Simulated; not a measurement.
# V_C in SiC (F-43m), charge 0

One charge state (0) of a vacancy in SiC (F-43m), run in a cell of 54 host atoms with 1 C taken out.

Calculated with an electronic-structure code; plane-wave PAW DFT, r2SCAN; relaxation and single points of a defect supercell.

## 1. Set-up

The cell holds 53 atoms: 27 Si and 26 C. Its edges and angles: a = 9.242 Å, b = 9.242 Å, c = 9.242 Å, α = 60.0°, β = 60.0°, γ = 60.0°. It derives from SiC (space group F-43m). Nearest the centre at fractional (0.417, 0.417, 0.417): Si28 at 1.89 Å, Si32 at 1.89 Å, Si44 at 1.89 Å, Si27 at 1.89 Å, C33 at 3.08 Å, C45 at 3.08 Å, C29 at 3.08 Å, C16 at 3.08 Å.

Screening for the image-charge correction: ε∞ = 7.01, ε0 = 10.34, computed on the host (DFPT, PBEsol, on the LDA cell), and a cell off the functional's own equilibrium shifts the ionic part.

The cell's shortest repeat is 9.2 Å.

## 2. Geometry, r2SCAN

Each atom starts 0.05 Å or so off its site in a random direction: a symmetric start keeps its symmetry, and would miss off-centre moves and Jahn–Teller distortions. Forces are taken on a 2×2×2 shifted mesh.

Input file q0.relax/input.yaml:

```yaml
crystal:
  lattice:
    - [0.0, 6.53484224, 6.53484224]
    - [6.53484224, 0.0, 6.53484224]
    - [6.53484224, 6.53484224, 0.0]
  atoms:
    - { symbol: Si, position: [0.0, 0.0, 0.0] }
    - { symbol: C, position: [0.08333333, 0.08333333, 0.08333333] }
    - { symbol: Si, position: [0.0, 0.0, 0.33333333] }
    - { symbol: C, position: [0.08333333, 0.08333333, 0.41666667] }
    - { symbol: Si, position: [0.0, 0.0, 0.66666667] }
    - { symbol: C, position: [0.08333333, 0.08333333, 0.75] }
    - { symbol: Si, position: [0.0, 0.33333333, 0.0] }
    - { symbol: C, position: [0.08333333, 0.41666667, 0.08333333] }
    - { symbol: Si, position: [0.0, 0.33333333, 0.33333333] }
    - { symbol: C, position: [0.08333333, 0.41666667, 0.41666667] }
    - { symbol: Si, position: [0.0, 0.33333333, 0.66666667] }
    - { symbol: C, position: [0.08333333, 0.41666667, 0.75] }
    - { symbol: Si, position: [0.0, 0.66666667, 0.0] }
    - { symbol: C, position: [0.08333333, 0.75, 0.08333333] }
    - { symbol: Si, position: [0.0, 0.66666667, 0.33333333] }
    - { symbol: C, position: [0.08333333, 0.75, 0.41666667] }
    - { symbol: Si, position: [0.0, 0.66666667, 0.66666667] }
    - { symbol: C, position: [0.08333333, 0.75, 0.75] }
    - { symbol: Si, position: [0.33333333, 0.0, 0.0] }
    - { symbol: C, position: [0.41666667, 0.08333333, 0.08333333] }
    - { symbol: Si, position: [0.33333333, 0.0, 0.33333333] }
    - { symbol: C, position: [0.41666667, 0.08333333, 0.41666667] }
    - { symbol: Si, position: [0.33333333, 0.0, 0.66666667] }
    - { symbol: C, position: [0.41666667, 0.08333333, 0.75] }
    - { symbol: Si, position: [0.33333333, 0.33333333, 0.0] }
    - { symbol: C, position: [0.41666667, 0.41666667, 0.08333333] }
    - { symbol: Si, position: [0.33333333, 0.33333333, 0.33333333] }
    - { symbol: Si, position: [0.33333333, 0.33333333, 0.66666667] }
    - { symbol: C, position: [0.41666667, 0.41666667, 0.75] }
    - { symbol: Si, position: [0.33333333, 0.66666667, 0.0] }
    - { symbol: C, position: [0.41666667, 0.75, 0.08333333] }
    - { symbol: Si, position: [0.33333333, 0.66666667, 0.33333333] }
    - { symbol: C, position: [0.41666667, 0.75, 0.41666667] }
    - { symbol: Si, position: [0.33333333, 0.66666667, 0.66666667] }
    - { symbol: C, position: [0.41666667, 0.75, 0.75] }
    - { symbol: Si, position: [0.66666667, 0.0, 0.0] }
    - { symbol: C, position: [0.75, 0.08333333, 0.08333333] }
    - { symbol: Si, position: [0.66666667, 0.0, 0.33333333] }
    - { symbol: C, position: [0.75, 0.08333333, 0.41666667] }
    - { symbol: Si, position: [0.66666667, 0.0, 0.66666667] }
    - { symbol: C, position: [0.75, 0.08333333, 0.75] }
    - { symbol: Si, position: [0.66666667, 0.33333333, 0.0] }
    - { symbol: C, position: [0.75, 0.41666667, 0.08333333] }
    - { symbol: Si, position: [0.66666667, 0.33333333, 0.33333333] }
    - { symbol: C, position: [0.75, 0.41666667, 0.41666667] }
    - { symbol: Si, position: [0.66666667, 0.33333333, 0.66666667] }
    - { symbol: C, position: [0.75, 0.41666667, 0.75] }
    - { symbol: Si, position: [0.66666667, 0.66666667, 0.0] }
    - { symbol: C, position: [0.75, 0.75, 0.08333333] }
    - { symbol: Si, position: [0.66666667, 0.66666667, 0.33333333] }
    - { symbol: C, position: [0.75, 0.75, 0.41666667] }
    - { symbol: Si, position: [0.66666667, 0.66666667, 0.66666667] }
    - { symbol: C, position: [0.75, 0.75, 0.75] }
  host:
    repeats: [3, 3, 3]
    atoms:
      - { symbol: Si, position: [0.0, 0.0, 0.0] }
      - { symbol: C, position: [0.25, 0.25, 0.25] }
basis:
  ecutwfc: 500
  xc_grid: 2
hamiltonian:
  xc: r2scan
kpoints:
  mp_grid: { grid: [2, 2, 2], shift: [0.5, 0.5, 0.5] }
scf:
  occupations: { method: fixed }
  max_iter: 100
output:
  forces: true
  charged_corrections:
    epsilon: 7.01
    static_epsilon: 10.34
    defect_position: [0.416667, 0.416667, 0.416667]
relax:
  f_tol: 0.02
  max_steps: 80
  random_displacement: { amplitude: 0.05, seed: 213 }
checkpoint:
  write: "../q0.relax.run"
  compress: false
  write_wavefunctions: true
  write_every: 100000
```

Launch:

```bash
$ dft run input.yaml --threads 4 --pin off --max-ram 7536MiB --backend cpu --events-out ev --progress --plain --runs-dir out
```

Numbers of over 12 decimals in the logs are rounded to 6 here.

What it wrote:

```text
[... repeated set-up lines and file paths are left out, and long positions are rounded to six places ...]
Engine: dft, aarch64-unknown-linux-gnu
Pseudopotentials: kind: paw
Pseudopotential: Si, paw, valence charge 4, recommended cutoff 500 eV (meta_gga), Si.paw
Pseudopotential: C, paw, valence charge 4, recommended cutoff 500 eV (meta_gga), C.paw
Functional definition: r2SCAN
  parameter k0 = 0.174
  parameter k1 = 0.065
  parameter a1 = 4.9479
  exchange = r2scan_x(k0 = k0, k1 = k1, a1 = a1)
  correlation = r2scan_c
Crystal: 53 atoms, lattice volume = 558.130 Å³
Basis set: ecut = 500 eV, 14163 PW (Γ), exchange–correlation on 144×144×144 points (8 copies of the dense FFT grid, shifted against one another)
Bands: 159, of which v1, the nominal top of the filled ones, is band 106 counted from 1 (105 counted from 0)
Symmetry: 1 space group operations
k-points: 4 of 8 (time reversal used)
Non-local potential: Si, projectors of the file, l = 0: 2, l = 1: 2, l = 2: 2
Non-local potential: C, projectors of the file, l = 0: 2, l = 1: 2, l = 2: 1
PAW form: soft (Blöchl's): semilocal exchange-correlation on the pseudo side does not see the compensation charge
PAW frozen core: Si, regenerated for the run's functional (the file was generated under x = pbe(κ = 0.804, μ = 0.219515), c = pbe(β = 0.066725))
PAW frozen core: C, regenerated for the run's functional (the file was generated under x = pbe(κ = 0.804, μ = 0.219515), c = pbe(β = 0.066725))
PAW one-centre angular grid: Si, 302 points (default); XC on 160 Gauss nodes
PAW one-centre angular grid: C, 302 points (default); XC on 239 of its mesh's 2573 points in the sphere
Initial density: superposition of atomic densities (neutral atoms: chi_scale 0, normalization atom), corrected by the library's trained network
Initial wavefunctions: pseudopotential atomic-orbital guess
Functional: x = r2scan, c = r2scan; τ floored in thin density (d = 2e-4 eV/Å³)
SCF iter   1: F=—  HF=-23806.306649 eV  |F-HF|=—  |Δ(HF+E_count)|=         —  Δρ=6.21e-3  dr2=1.65e-1  dr2_τ=4.94e0  ethr=1.77e-3  ⟨swp⟩=4.0  Hψ=2252  notcnv=0  defer=204
preconditioner: auto → Resta (q_TF=auto, 2.322 Å⁻¹)  ε∞=4.3  [insulator: Δε(μ)=0.257 eV  Ē_g=12.609 eV  n_scr=112 (ndim 8)  ℏωp=22.9 eV  f_vac=0.000  ε∞_Penn≈4.3]
SCF iter   2: F=—  HF=-23807.439255 eV  |F-HF|=—  |Δ(HF+E_count)|=    1.13e0  Δρ=4.60e-3  dr2=8.17e-2  dr2_τ=1.25e-3  ethr=7.78e-5  ⟨swp⟩=3.0  Hψ=1105  notcnv=0  defer=204
SCF iter   3: F=—  HF=-23807.431636 eV  |F-HF|=—  |Δ(HF+E_count)|=   7.62e-3  Δρ=1.30e-3  dr2=1.16e-2  dr2_τ=1.43e-3  ethr=3.85e-5  ⟨swp⟩=2.0  Hψ=885  notcnv=0  defer=204
SCF iter   4: F=—  HF=-23807.430497 eV  |F-HF|=—  |Δ(HF+E_count)|=   1.14e-3  Δρ=3.98e-4  dr2=7.35e-4  dr2_τ=2.86e-5  ethr=5.45e-6  ⟨swp⟩=2.2  Hψ=817  notcnv=0  defer=204
SCF iter   5: F=—  HF=-23807.430329 eV  |F-HF|=—  |Δ(HF+E_count)|=   1.68e-4  Δρ=7.48e-5  dr2=2.93e-5  dr2_τ=1.72e-6  ethr=3.47e-7  ⟨swp⟩=2.0  Hψ=843  notcnv=0  defer=192
SCF iter   6: F=-23807.430338 eV  HF=-23807.430339 eV  |F-HF|=1.23e-6  |Δ(HF+E_count)|=   1.06e-5  Δρ=2.68e-5  dr2=4.68e-6  dr2_τ=4.43e-7  ethr=4.72e-9  ⟨swp⟩=4.0  Hψ=1924  notcnv=0
SCF 1 converged in 6 iterations: F = -23807.430338 eV  dr2 = 4.68e-6
  greatest PAW one-centre occupation: 0.671 electrons in one spin orbital (limit 2), on the C atom at site 15 (counted from 0), in its partial waves of l = 0
relax step   1: F+E_penalty+E_count = -23807.43033825 eV  Δ(F+E_penalty+E_count) = +0.000e0 eV  max|allowed force component| = 2.078e0 eV/Å  Δτ_max = 0.0000 Å  (6 SCF iters, dr2 threshold 1.00e-5 eV, accepted)
[... the SCF cycles and remarks between the steps are left out from here to the last step ...]
relax step   2: F+E_penalty+E_count = -23808.75346142 eV  Δ(F+E_penalty+E_count) = -1.323e0 eV  max|allowed force component| = 1.081e0 eV/Å  Δτ_max = 0.0521 Å  (5 SCF iters, dr2 threshold 1.00e-4 eV, accepted)
relax step   3: F+E_penalty+E_count = -23809.22317560 eV  Δ(F+E_penalty+E_count) = -4.697e-1 eV  max|allowed force component| = 1.537e-1 eV/Å  Δτ_max = 0.0380 Å  (5 SCF iters, dr2 threshold 7.31e-5 eV, accepted)
relax step   4: F+E_penalty+E_count = -23809.22374865 eV  Δ(F+E_penalty+E_count) = -5.731e-4 eV  max|allowed force component| = 1.193e-1 eV/Å  Δτ_max = 0.0501 Å  (5 SCF iters, dr2 threshold 1.48e-6 eV, accepted)
relax step   5: F+E_penalty+E_count = -23809.23019563 eV  Δ(F+E_penalty+E_count) = -6.447e-3 eV  max|allowed force component| = 6.515e-2 eV/Å  Δτ_max = 0.0198 Å  (5 SCF iters, dr2 threshold 8.89e-7 eV, accepted)
relax step   6: F+E_penalty+E_count = -23809.23311084 eV  Δ(F+E_penalty+E_count) = -2.915e-3 eV  max|allowed force component| = 8.791e-2 eV/Å  Δτ_max = 0.0113 Å  (5 SCF iters, dr2 threshold 1.27e-6 eV, accepted)
relax step   7: F+E_penalty+E_count = -23809.17608073 eV  Δ(F+E_penalty+E_count) = +5.703e-2 eV  max|allowed force component| = 1.092e0 eV/Å  Δτ_max = 0.1987 Å  (6 SCF iters, dr2 threshold 2.31e-6 eV, rejected (line search))
relax step   8: F+E_penalty+E_count = -23809.25294699 eV  Δ(F+E_penalty+E_count) = -1.984e-2 eV  max|allowed force component| = 1.701e-1 eV/Å  Δτ_max = 0.0385 Å  (7 SCF iters, accepted)
relax step   9: F+E_penalty+E_count = -23809.31059928 eV  Δ(F+E_penalty+E_count) = -5.765e-2 eV  max|allowed force component| = 3.150e-1 eV/Å  Δτ_max = 0.0972 Å  (5 SCF iters, dr2 threshold 2.89e-5 eV, accepted)
relax step  10: F+E_penalty+E_count = -23809.17564719 eV  Δ(F+E_penalty+E_count) = +1.350e-1 eV  max|allowed force component| = 7.938e-1 eV/Å  Δτ_max = 0.1463 Å  (5 SCF iters, dr2 threshold 9.92e-5 eV, rejected (line search))
relax step  11: F+E_penalty+E_count = -23809.32178891 eV  Δ(F+E_penalty+E_count) = -1.119e-2 eV  max|allowed force component| = 2.859e-1 eV/Å  Δτ_max = 0.0422 Å  (7 SCF iters, accepted)
relax step  12: F+E_penalty+E_count = -23809.33588686 eV  Δ(F+E_penalty+E_count) = -1.410e-2 eV  max|allowed force component| = 8.828e-2 eV/Å  Δτ_max = 0.0423 Å  (4 SCF iters, dr2 threshold 6.73e-5 eV, accepted)
relax step  13: F+E_penalty+E_count = -23809.33808138 eV  Δ(F+E_penalty+E_count) = -2.195e-3 eV  max|allowed force component| = 3.365e-2 eV/Å  Δτ_max = 0.0119 Å  (5 SCF iters, dr2 threshold 7.43e-7 eV, accepted)
SCF iter   1: F=—  HF=-23809.338745 eV  |F-HF|=—  |Δ(HF+E_count)|=         —  Δρ=2.86e-4  dr2=5.09e-4  dr2_τ=4.55e-4  ethr=1.51e-6  ⟨swp⟩=4.0  Hψ=1244  notcnv=0  defer=204
SCF iter   2: F=—  HF=-23809.338686 eV  |F-HF|=—  |Δ(HF+E_count)|=   5.95e-5  Δρ=1.45e-4  dr2=1.15e-4  dr2_τ=1.19e-6  ethr=2.40e-7  ⟨swp⟩=2.0  Hψ=1012  notcnv=0  defer=189
SCF iter   3: F=—  HF=-23809.338651 eV  |F-HF|=—  |Δ(HF+E_count)|=   3.42e-5  Δρ=2.33e-5  dr2=2.21e-6  dr2_τ=2.49e-7  ethr=5.44e-8  ⟨swp⟩=2.0  Hψ=806  notcnv=0  defer=183
SCF iter   4: F=—  HF=-23809.338415 eV  |F-HF|=—  |Δ(HF+E_count)|=   2.36e-4  Δρ=6.83e-6  dr2=2.05e-7  dr2_τ=1.40e-8  ethr=1.04e-9  ⟨swp⟩=2.0  Hψ=865  notcnv=0  defer=183
SCF iter   5: F=-23809.338415 eV  HF=-23809.338415 eV  |F-HF|=9.06e-9  |Δ(HF+E_count)|=   9.97e-8  Δρ=1.67e-6  dr2=1.95e-8  dr2_τ=2.63e-9  ethr=4.72e-11  ⟨swp⟩=4.0  Hψ=1827  notcnv=0
SCF 14 converged in 5 iterations: F = -23809.338415 eV  dr2 = 1.95e-8
relax step  14: F+E_penalty+E_count = -23809.33841548 eV  Δ(F+E_penalty+E_count) = -3.341e-4 eV  max|allowed force component| = 1.336e-2 eV/Å  Δτ_max = 0.0044 Å  (5 SCF iters, accepted)
NSCF: frozen V_eff on 4 k-points
the band table was solved once a step of the walk had ended and its energy, with any forces and stress, was formed, with the checks that follow a solve (3600 applications of the Hamiltonian). They found nothing against the state; [...]
iter 1 solved again at ethr=9.19e-12 eV; its pass at ethr=3.10e-3 eV (dr2=1.95e-8 eV) is discarded
SCF iter   1: F=—  HF=-23809.338415 eV  |F-HF|=—  |Δ(HF+E_count)|=         —  Δρ=1.67e-6  dr2=1.95e-8  dr2_τ=2.63e-9  ethr=9.19e-12  ⟨swp⟩=1.0  Hψ=1768  notcnv=0
SCF iter   2: F=-23809.338415 eV  HF=-23809.338415 eV  |F-HF|=1.08e-9  |Δ(HF+E_count)|=   1.59e-9  Δρ=6.40e-7  dr2=2.10e-9  dr2_τ=2.66e-10  ethr=9.19e-12  ⟨swp⟩=3.0  Hψ=1459  notcnv=0
SCF 15 converged in 2 iterations: F = -23809.338415 eV  dr2 = 2.10e-9
NSCF: frozen V_eff on 4 k-points
the band table was solved once a step of the walk had ended and its energy, with any forces and stress, was formed, with the checks that follow a solve (2344 applications of the Hamiltonian). They found nothing against the state; [...]
SCF converged after 2 iterations
Free energy (F): -23809.338415 eV
Harris-Foulkes:  -23809.338415 eV  (|F-HF|=1.08e-9)
Internal energy: -23809.338415 eV  (E = F + TS)
E sigma→0 (E₀):  -23809.338415 eV
Fermi energy:    10.848950 eV
--- Per-component energies (eV) ---
  E_band       = 656.849786
  E_kinetic    = 3568.587519
  E_local      = -2825.090631  (includes V_loc(G=0)·N_el)
  E_nonlocal   = 1333.802122
  E_hartree    = 900.510173
  E_xc         = -2683.004757
  E_vxc        = -3129.620415  (∫ρ·V_xc dr)
  E_paw        = -16645.820781  (= ΣΔE_a)
  E_vpaw       = -238.740720  (= ΣTr[D̂ρ^β])
  E_aug_tail   = 0.000218  (compensation charges beyond the density's cutoff)
  E_vtau       = 146.891442  (kinetic-family band-sum trace: ∫τ·v_τ [+ j·A + Jᵃ·Aᵃ] dr)
  E_ewald      = -7455.614471
  E_core_change = -2.707808  (= ΣΔE_core)
  E_smearing   = -0.000000  (= −TS)
  E_closure    = 0.000000  (closes the sum)
  Σ components = -23809.338415   (vs F -23809.338415, Δ=0.00e0)
--- Forces (eV/Å), atoms counted from 1 ---
  atom   1  Si    -0.00146753    -0.00078258     0.00151987
  atom   2  C     -0.00221600    -0.00039053     0.00236371
  [... 9 atoms left out ...]
  atom  12  C     -0.00078169     0.00243487    -0.00446879
  [... 13 atoms left out ...]
  atom  26  C     -0.00879360    -0.00865387    -0.00404128
  atom  27  Si     0.00084043     0.00255476     0.00653977
  atom  28  Si    -0.00261514     0.00617046     0.00141219
  atom  29  C      0.00205730     0.00070787    -0.00493616
  [... 1 atom left out ...]
  atom  31  C     -0.00201788     0.00319536    -0.00620793
  atom  32  Si    -0.00852254    -0.00603894     0.00457716
  atom  33  C     -0.00120287     0.00152548    -0.00334201
  [... 10 atoms left out ...]
  atom  44  Si     0.00240860    -0.00491153    -0.00362437
  atom  45  C      0.00080411     0.00226554    -0.00270816
  [... 8 atoms left out ...]
  max |Σ_I F_I| component: 1.63e-3 eV/Å
--- Band table (eV) ---
  k-point 0: bands = ["-6.7635", "-5.6848", "-5.0403", "-5.0049", [... 151 left out ...] "17.7245", "17.7679", "17.8306", "17.8355"]
  k-point 1: bands = ["-6.4106", "-6.0303", "-5.6493", "-5.3673", [... 151 left out ...] "17.7327", "17.7496", "17.8206", "17.9266"]
  [... further k-points left out ...]
--- Relaxed structure (14 steps of the walk, 12 accepted, 0 SCFs on fresh bases) ---
  F+E_penalty+E_count = -23809.33841548 eV   max|allowed force component| = 1.336e-2 eV/Å
  atoms:
    - { symbol: Si, position: [-0.000702, -0.001469, 0.001361] }
    - { symbol: C, position: [0.083243, 0.082507, 0.083608] }
    [... 9 atoms left out ...]
    - { symbol: C, position: [0.077436, 0.415728, 0.752070] }
    [... 13 atoms left out ...]
    - { symbol: C, position: [0.414434, 0.413658, 0.095652] }
    - { symbol: Si, position: [0.323400, 0.322652, 0.358011] }
    - { symbol: Si, position: [0.324191, 0.323504, 0.660171] }
    - { symbol: C, position: [0.414621, 0.413859, 0.742418] }
    [... 1 atom left out ...]
    - { symbol: C, position: [0.420987, 0.751582, 0.077278] }
    - { symbol: Si, position: [0.358104, 0.660092, 0.324400] }
    - { symbol: C, position: [0.420962, 0.751816, 0.416315] }
    [... 10 atoms left out ...]
    - { symbol: Si, position: [0.660957, 0.357337, 0.324319] }
    - { symbol: C, position: [0.752591, 0.420189, 0.416318] }
    [... 8 atoms left out ...]
```

Run time: 4.3 min. Hardware: 4 threads of Arm Neoverse V1, shared host; peak memory 2.7 GiB.

Relaxation path:

| step | energy less that of the first step (eV) | largest force component (eV/Å) |
| --- | --- | --- |
| 1 | 0.0000 | 2.0776 |
| 2 | -1.3231 | 1.0815 |
| 3 | -1.7928 | 0.1537 |
| 4 | -1.7934 | 0.1193 |
| 5 | -1.7999 | 0.0651 |
| 6 | -1.8028 | 0.0879 |
| 7 | -1.7457 | 1.0917 |
| 8 | -1.8226 | 0.1701 |
| 9 | -1.8803 | 0.3150 |
| 10 | -1.7453 | 0.7938 |
| 11 | -1.8915 | 0.2859 |
| 12 | -1.9055 | 0.0883 |
| 13 | -1.9077 | 0.0337 |
| 14 | -1.9081 | 0.0134 |

Relaxation steps 7, 10 were tried and not accepted.

The atoms that moved most (Å, from the sites as typed, ahead of the random displacement, the mean shift of all atoms taken out):

| atom | dx | dy | dz | length |
| --- | --- | --- | --- | --- |
| Si28 | -0.102 | -0.103 | -0.120 | 0.188 |
| Si27 | 0.096 | 0.096 | -0.131 | 0.188 |
| Si44 | 0.102 | -0.097 | 0.124 | 0.187 |
| Si32 | -0.097 | 0.103 | 0.123 | 0.187 |
| C26 | 0.065 | 0.065 | -0.030 | 0.097 |
| C29 | -0.064 | -0.064 | -0.028 | 0.094 |
| C39 | 0.063 | -0.063 | 0.030 | 0.094 |
| C16 | -0.062 | 0.062 | 0.030 | 0.093 |

The largest force component ends at 0.0134 eV/Å, within the tolerance of 0.02 eV/Å. The energy fell by 1.91 eV, counted from the randomly displaced start.

Neighbours of the ideal centre at the end:

| atom | distance (Å) |
| --- | --- |
| Si32 | 1.846 |
| Si28 | 1.847 |
| Si44 | 1.852 |
| Si27 | 1.865 |
| C29 | 2.988 |
| C16 | 2.989 |
| C26 | 2.991 |
| C39 | 2.996 |

(Continued in part 2 of 2.)

[Logs are printed without paths, hosts, clocks, repeated set-up lines and the standing remarks that a program may print on its own settings, such as how far it seeks lower states.]

[Hosts, paths, dates, database ids (printed as entryN), source tags and the programs' standing remarks are cut or masked in the printed files.]

[A defect's name tells the site on which it was built; relaxed atoms can leave that site.]

[For some hosts the program warned that the k-mesh of the response run may be too coarse for force constants and the static dielectric constant; such warnings are not shown here.]
